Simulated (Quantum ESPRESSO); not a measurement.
**Al2O3: band edges, effective masses and transport**

Aim: where do the bands of Al2O3 have their extrema, how heavy are electrons and holes, and what Seebeck coefficient follows?

Program: Quantum ESPRESSO 7.5. Level of theory: DFT PBEsol, scalar-relativistic, plane waves, GBRV ultrasoft pseudopotentials. Results are calculated unless marked as measured.

## 1. The starting structure

The structure is hexagonal, space group P-6m2 (No. 187). The conventional cell has a = 2.884 Å, b = 2.884 Å, c = 9.337 Å, α = 90.00°, β = 90.00°, γ = 120.00°. Nearest to Al lie 6 O at 1.80 to 2.18 Å. Nearest to O lie 3 Al at 1.80 Å. O has 6 Al at 2.18 Å nearest. Farther neighbours and most contacts between anions are not listed.

## 2. A first look on a coarse mesh

A cheap first run: it tells metal from semiconductor and sets the mesh and the occupations of what follows.

File probe.in:

```
 &control
    calculation='scf',
    prefix='x',
    outdir='./tmp',
    pseudo_dir='./pseudo',
    tprnfor=.true.,
    tstress=.true.,
    verbosity='high',
 /
 &system
    ibrav=0,
    nat=5,
    ntyp=2,
    ecutwfc=45.0,
    ecutrho=270.0,
    occupations='smearing',
    smearing='gaussian',
    degauss=0.01,
 /
 &electrons
    conv_thr=1.0d-07,
    mixing_beta=0.7,
    electron_maxstep=100,
 /
ATOMIC_SPECIES
 Al     26.9815  Al.upf
 O      15.9990  O.upf
CELL_PARAMETERS angstrom
     2.884324948    0.000000000    0.000000000
    -1.442162474    2.497898678    0.000000000
     0.000000000    0.000000000    9.336754460
ATOMIC_POSITIONS crystal
 Al     0.000000000   0.000000000   0.149992330
 Al     0.000000000   0.000000000   0.850007670
 O      0.333333330   0.666666670   0.222316920
 O      0.666666670   0.333333330   0.000000000
 O      0.333333330   0.666666670   0.777683080
K_POINTS automatic
 9 9 2 0 0 0
```

Launch:

```
$ OMP_NUM_THREADS=1 mpirun -n 8 pw.x -nk 8 -in probe.in > probe.out
```

What it wrote:

```text
Program PWSCF v.7.5

     This program is part of the open-source Quantum ESPRESSO suite
     for quantum simulation of materials; please cite
         "P. Giannozzi et al., J. Phys.:Condens. Matter 21 395502 (2009);
         "P. Giannozzi et al., J. Phys.:Condens. Matter 29 465901 (2017);
         "P. Giannozzi et al., J. Chem. Phys. 152 154105 (2020);
     in publications or presentations arising from this work. More details at

     Message from routine setup:
     using ibrav=0 with symmetry is DISCOURAGED, use correct ibrav instead

     G-vector sticks info
     --------------------
     sticks:   dense  smooth     PW     G-vecs:    dense   smooth      PW
     Sum         559     367    121                34083    18525    3295

     Using Slab Decomposition

     bravais-lattice index     =            0
     lattice parameter (alat)  =       5.4506  a.u.
     unit-cell volume          =     453.9537 (a.u.)^3
     number of atoms/cell      =            5
     number of atomic types    =            2
     number of electrons       =        24.00
     number of Kohn-Sham states=           16
     kinetic-energy cutoff     =      45.0000  Ry
     charge density cutoff     =     270.0000  Ry
     scf convergence threshold =      1.0E-07
     mixing beta               =       0.7000
     number of iterations used =            8  plain     mixing
     Exchange-correlation= SLA  PW   PSX  PSC
                           (   1   4  10   8   0   0   0)

     celldm(1)=   5.450584  celldm(2)=   0.000000  celldm(3)=   0.000000
     celldm(4)=   0.000000  celldm(5)=   0.000000  celldm(6)=   0.000000

     crystal axes: (cart. coord. in units of alat)
               a(1) = (   1.000000   0.000000   0.000000 )
               a(2) = (  -0.500000   0.866025   0.000000 )
               a(3) = (   0.000000   0.000000   3.237067 )

     reciprocal axes: (cart. coord. in units 2 pi/alat)
               b(1) = (  1.000000  0.577350 -0.000000 )
               b(2) = (  0.000000  1.154701  0.000000 )
               b(3) = (  0.000000 -0.000000  0.308922 )

     PseudoPot. # 1 for Al read from file:
     ./pseudo/Al.upf
     Pseudo is Ultrasoft + core correction, Zval =  3.0
     Using radial grid of  893 points,  3 beta functions with:
                l(1) =   0
                l(2) =   1
                l(3) =   2
     Q(r) pseudized with  8 coefficients,  rinner =    0.900   0.900   0.900
                                                       0.900   0.900

     PseudoPot. # 2 for O  read from file:
     ./pseudo/O.upf
     Pseudo is Ultrasoft + core correction, Zval =  6.0
     Using radial grid of  737 points,  5 beta functions with:
                l(1) =   0
                l(2) =   0
                l(3) =   1
                l(4) =   1
                l(5) =   2
     Q(r) pseudized with  8 coefficients,  rinner =    0.900   0.900   0.900
                                                       0.900   0.900

     atomic species   valence    mass     pseudopotential
     Al                3.00    26.98150     Al( 1.00)
     O                 6.00    15.99900     O ( 1.00)

     12 Sym. Ops. (no inversion) found

                                    s                        frac. trans.

      isym =  1     identity

 cryst.   s( 1) = (     1          0          0      )
                  (     0          1          0      )
                  (     0          0          1      )

 cart.    s( 1) = (  1.0000000  0.0000000  0.0000000 )
                  (  0.0000000  1.0000000  0.0000000 )
                  (  0.0000000  0.0000000  1.0000000 )

      isym =  2     180 deg rotation - cart. axis [0,1,0]

 cryst.   s( 2) = (    -1          0          0      )
                  (     1          1          0      )
                  (     0          0         -1      )

 cart.    s( 2) = ( -1.0000000  0.0000000  0.0000000 )
                  (  0.0000000  1.0000000  0.0000000 )
                  (  0.0000000  0.0000000 -1.0000000 )

      isym =  3     120 deg rotation - cryst. axis [0,0,1]

 cryst.   s( 3) = (     0          1          0      )
                  (    -1         -1          0      )
                  (     0          0          1      )

 cart.    s( 3) = ( -0.5000000 -0.8660254  0.0000000 )
                  (  0.8660254 -0.5000000  0.0000000 )
                  (  0.0000000  0.0000000  1.0000000 )

      isym =  4     120 deg rotation - cryst. axis [0,0,-1]

 cryst.   s( 4) = (    -1         -1          0      )
                  (     1          0          0      )
                  (     0          0          1      )

 cart.    s( 4) = ( -0.5000000  0.8660254  0.0000000 )
                  ( -0.8660254 -0.5000000  0.0000000 )
                  (  0.0000000  0.0000000  1.0000000 )

      isym =  5     180 deg rotation - cryst. axis [1,-1,0]

 cryst.   s( 5) = (     0         -1          0      )
[...]
cart.    s( 5) = (  0.5000000 -0.8660254  0.0000000 )
[...]
isym =  6     180 deg rotation - cryst. axis [2,1,0]

 cryst.   s( 6) = (     1          1          0      )
[...]
cart.    s( 6) = (  0.5000000  0.8660254  0.0000000 )
[...]
isym =  7     inv. 180 deg rotation - cart. axis [0,0,1]

 cryst.   s( 7) = (     1          0          0      )
[...]
cart.    s( 7) = (  1.0000000  0.0000000  0.0000000 )
[...]
isym =  8     inv. 180 deg rotation - cart. axis [1,0,0]

 cryst.   s( 8) = (    -1          0          0      )
[...]
cart.    s( 8) = ( -1.0000000  0.0000000  0.0000000 )
[...]
isym =  9     inv.  60 deg rotation - cryst. axis [0,0,1]

 cryst.   s( 9) = (    -1         -1          0      )
[...]
cart.    s( 9) = ( -0.5000000  0.8660254  0.0000000 )
[...]
isym = 10     inv.  60 deg rotation - cryst. axis [0,0,-1]

 cryst.   s(10) = (     0          1          0      )
[...]
cart.    s(10) = ( -0.5000000 -0.8660254  0.0000000 )
[...]
isym = 11     inv. 180 deg rotation - cryst. axis [0,1,0]

 cryst.   s(11) = (     1          1          0      )
                  (     0         -1          0      )
                  (     0          0          1      )

 cart.    s(11) = (  0.5000000  0.8660254  0.0000000 )
                  (  0.8660254 -0.5000000  0.0000000 )
                  (  0.0000000  0.0000000  1.0000000 )

      isym = 12     inv. 180 deg rotation - cryst. axis [1,1,0]

[...]
k = 0.1111 0.1925 0.0000 (  2306 PWs)   bands (ev):

[...]
occupation numbers
[...]
k = 0.1111 0.1925-0.1545 (  2310 PWs)   bands (ev):

[...]
occupation numbers
[...]
k = 0.1111 0.3208 0.0000 (  2314 PWs)   bands (ev):

[...]
occupation numbers
[...]
k = 0.1111 0.3208-0.1545 (  2314 PWs)   bands (ev):

[...]
occupation numbers
[...]
k = 0.1111 0.4491 0.0000 (  2325 PWs)   bands (ev):

[...]
occupation numbers
[...]
k = 0.1111 0.4491-0.1545 (  2320 PWs)   bands (ev):

[...]
occupation numbers
[...]
k = 0.1111 0.5774 0.0000 (  2316 PWs)   bands (ev):

[...]
occupation numbers
[...]
k = 0.1111 0.5774-0.1545 (  2320 PWs)   bands (ev):

[...]
occupation numbers
[...]
k = 0.2222 0.3849 0.0000 (  2318 PWs)   bands (ev):

[...]
occupation numbers
[...]
k = 0.2222 0.3849-0.1545 (  2318 PWs)   bands (ev):

[...]
occupation numbers
[...]
k = 0.2222 0.5132 0.0000 (  2318 PWs)   bands (ev):

[...]
occupation numbers
[...]
k = 0.2222 0.5132-0.1545 (  2316 PWs)   bands (ev):

[...]
occupation numbers
[...]
k = 0.3333 0.5774 0.0000 (  2298 PWs)   bands (ev):

   -14.5781 -14.5437 -14.5207  -3.7094  -3.3318  -2.3140  -2.2639  -2.0654
    -1.0588   0.5183   0.6772   1.7624  11.1956  11.3309  12.3896  14.1077

     occupation numbers
     1.0000   1.0000   1.0000   1.0000   1.0000   1.0000   1.0000   1.0000
     1.0000   1.0000   1.0000   1.0000   0.0000   0.0000   0.0000   0.0000

          k = 0.3333 0.5774-0.1545 (  2316 PWs)   bands (ev):

   -14.5780 -14.5439 -14.5207  -3.7092  -3.3323  -2.3132  -2.2651  -2.0645
    -1.0577   0.5174   0.6702   1.7699  11.1771  11.3324  12.3906  14.1367

     occupation numbers
     1.0000   1.0000   1.0000   1.0000   1.0000   1.0000   1.0000   1.0000
     1.0000   1.0000   1.0000   1.0000   0.0000   0.0000   0.0000   0.0000

     the Fermi energy is     2.8609 ev

!    total energy              =    -110.61880338 Ry
     estimated scf accuracy    <       0.00000005 Ry
     smearing contrib. (-TS)   =      -0.00000000 Ry
     internal energy E=F+TS    =    -110.61880338 Ry

     The total energy is F=E-TS. E is the sum of the following terms:
     one-electron contribution =    -137.03660892 Ry
     hartree contribution      =      81.01690102 Ry
     xc contribution           =     -30.64999760 Ry
     ewald contribution        =     -23.94909787 Ry

     convergence has been achieved in   9 iterations

     Forces acting on atoms (cartesian axes, Ry/au):

     atom    1 type  1   force =    -0.00000000    0.00000000   -0.00546343
     atom    2 type  1   force =     0.00000000   -0.00000000    0.00546343
     atom    3 type  2   force =     0.00000000    0.00000000   -0.00286162
     atom    4 type  2   force =    -0.00000000   -0.00000000    0.00000000
     atom    5 type  2   force =    -0.00000000   -0.00000000    0.00286162
     The non-local contrib.  to forces
     atom    1 type  1   force =     0.00000000    0.00000000   -0.19282627
     atom    2 type  1   force =     0.00000000    0.00000000    0.19282627
     atom    3 type  2   force =     0.00000000    0.00000000   -0.90959781
     atom    4 type  2   force =     0.00000000    0.00000000    0.00000000
     atom    5 type  2   force =     0.00000000    0.00000000    0.90959781
     The ionic contribution  to forces
     atom    1 type  1   force =    -0.00000003    0.00000002    5.15431898
     atom    2 type  1   force =    -0.00000003    0.00000002   -5.15431898
     atom    3 type  2   force =     0.00000005   -0.00000003   18.01767808
     atom    4 type  2   force =    -0.00000004    0.00000002    0.00000000
     atom    5 type  2   force =     0.00000005   -0.00000003  -18.01767808
     The local contribution  to forces
     atom    1 type  1   force =     0.00000000   -0.00000000   -4.99312319
[...]
The core correction contribution to forces
[...]
The Hubbard contrib.    to forces
[...]
atom    3 type  2   force =     0.00000000    0.00000000    0.00000000
     atom    4 type  2   force =     0.00000000    0.00000000    0.00000000
     atom    5 type  2   force =     0.00000000    0.00000000    0.00000000
     The SCF correction term to forces
     atom    1 type  1   force =     0.00000000   -0.00000000   -0.00009430
     atom    2 type  1   force =     0.00000000   -0.00000000    0.00009430
     atom    3 type  2   force =    -0.00000000    0.00000000   -0.00031936
     atom    4 type  2   force =     0.00000000   -0.00000000   -0.00000000
     atom    5 type  2   force =    -0.00000000    0.00000000    0.00031936

     Total force =     0.008722     Total SCF correction =     0.000471

     Computing stress (Cartesian axis) and pressure

          total   stress  (Ry/bohr**3)                   (kbar)     P=      -23.82
  -0.00018383  -0.00000000   0.00000000          -27.04       -0.00        0.00
   0.00000000  -0.00018383   0.00000000            0.00      -27.04        0.00
  -0.00000000   0.00000000  -0.00011811           -0.00        0.00      -17.37

     kinetic stress (kbar)  10381.30     -0.00      0.00
                               -0.00  10381.30     -0.00
                                0.00     -0.00  10873.00

     local   stress (kbar) -40979.16     -0.00      0.00
                               -0.00 -40979.16      0.00
                                0.00      0.00  34606.50

     nonloc. stress (kbar)   1734.80     -0.00      0.00
                               -0.00   1734.80     -0.00
                                0.00      0.00   1641.14

     hartree stress (kbar)  20074.02      0.00     -0.00
                                0.00  20074.02      0.00
                               -0.00      0.00 -13894.27

     exc-cor stress (kbar)   -689.58     -0.00     -0.00
                               -0.00   -689.58      0.00
                               -0.00      0.00   -703.18

     corecor stress (kbar)  -1967.64      0.00      0.00
                                0.00  -1967.64      0.00
                                0.00      0.00  -1941.32

     ewald   stress (kbar)  11419.23     -0.00      0.00
                               -0.00  11419.23      0.00
                                0.00      0.00 -30599.23

     hubbard stress (kbar)      0.00      0.00      0.00
                                0.00      0.00      0.00
                                0.00      0.00      0.00

     DFT-D   stress (kbar)      0.00      0.00      0.00
[...]
XDM     stress (kbar)      0.00      0.00      0.00
[...]
dft-nl  stress (kbar)      0.00      0.00      0.00
                                0.00      0.00      0.00
                                0.00      0.00      0.00

     TS-vdW  stress (kbar)      0.00      0.00      0.00
                                0.00      0.00      0.00
                                0.00      0.00      0.00

     MDB     stress (kbar)      0.00      0.00      0.00
                                0.00      0.00      0.00
                                0.00      0.00      0.00

     3D-RISM stress (kbar)      0.00      0.00      0.00
                                0.00      0.00      0.00
                                0.00      0.00      0.00

     Writing all to output data dir ./tmp/x.save/ :
     XML data file, charge density, pseudopotentials, collected wavefunctions

   JOB DONE.
```

It took 3.6 s on 8 MPI ranks of Arm Neoverse V1, shared host; peak memory 0.08 GiB; 28 s of CPU time.

A gap read on the k-mesh alone can miss the band edges.

Numbers from this step:

- free energy: -1505.0455 eV
- energy per atom: -301.0091 eV
- volume per atom: 13.45 Å³
- pressure: -2.382 GPa
- gap on the ground-state mesh: 4.758 eV

Force by atom:

```
atom  x (eV/Å)  y (eV/Å)  z (eV/Å)   size
 Al1     0.000     0.000    -0.140  0.140
 Al2     0.000     0.000     0.140  0.140
  O3     0.000     0.000    -0.074  0.074
  O4     0.000     0.000     0.000  0.000
  O5     0.000     0.000     0.074  0.074
```

The cell starts stretched (-2.4 GPa), and the mesh shows a gap of 4.76 eV.

(Continued in part 2 of 6.)

[Launcher and loader lines and one remark on files are left out of these logs.]

[Logs are printed without paths, hosts, clocks, repeated set-up lines and the standing remarks that a program may print on its own settings, such as how far it seeks lower states.]

[Hosts, paths, dates, database ids (printed as entryN), source tags and the programs' standing remarks are cut or masked in the printed files.]
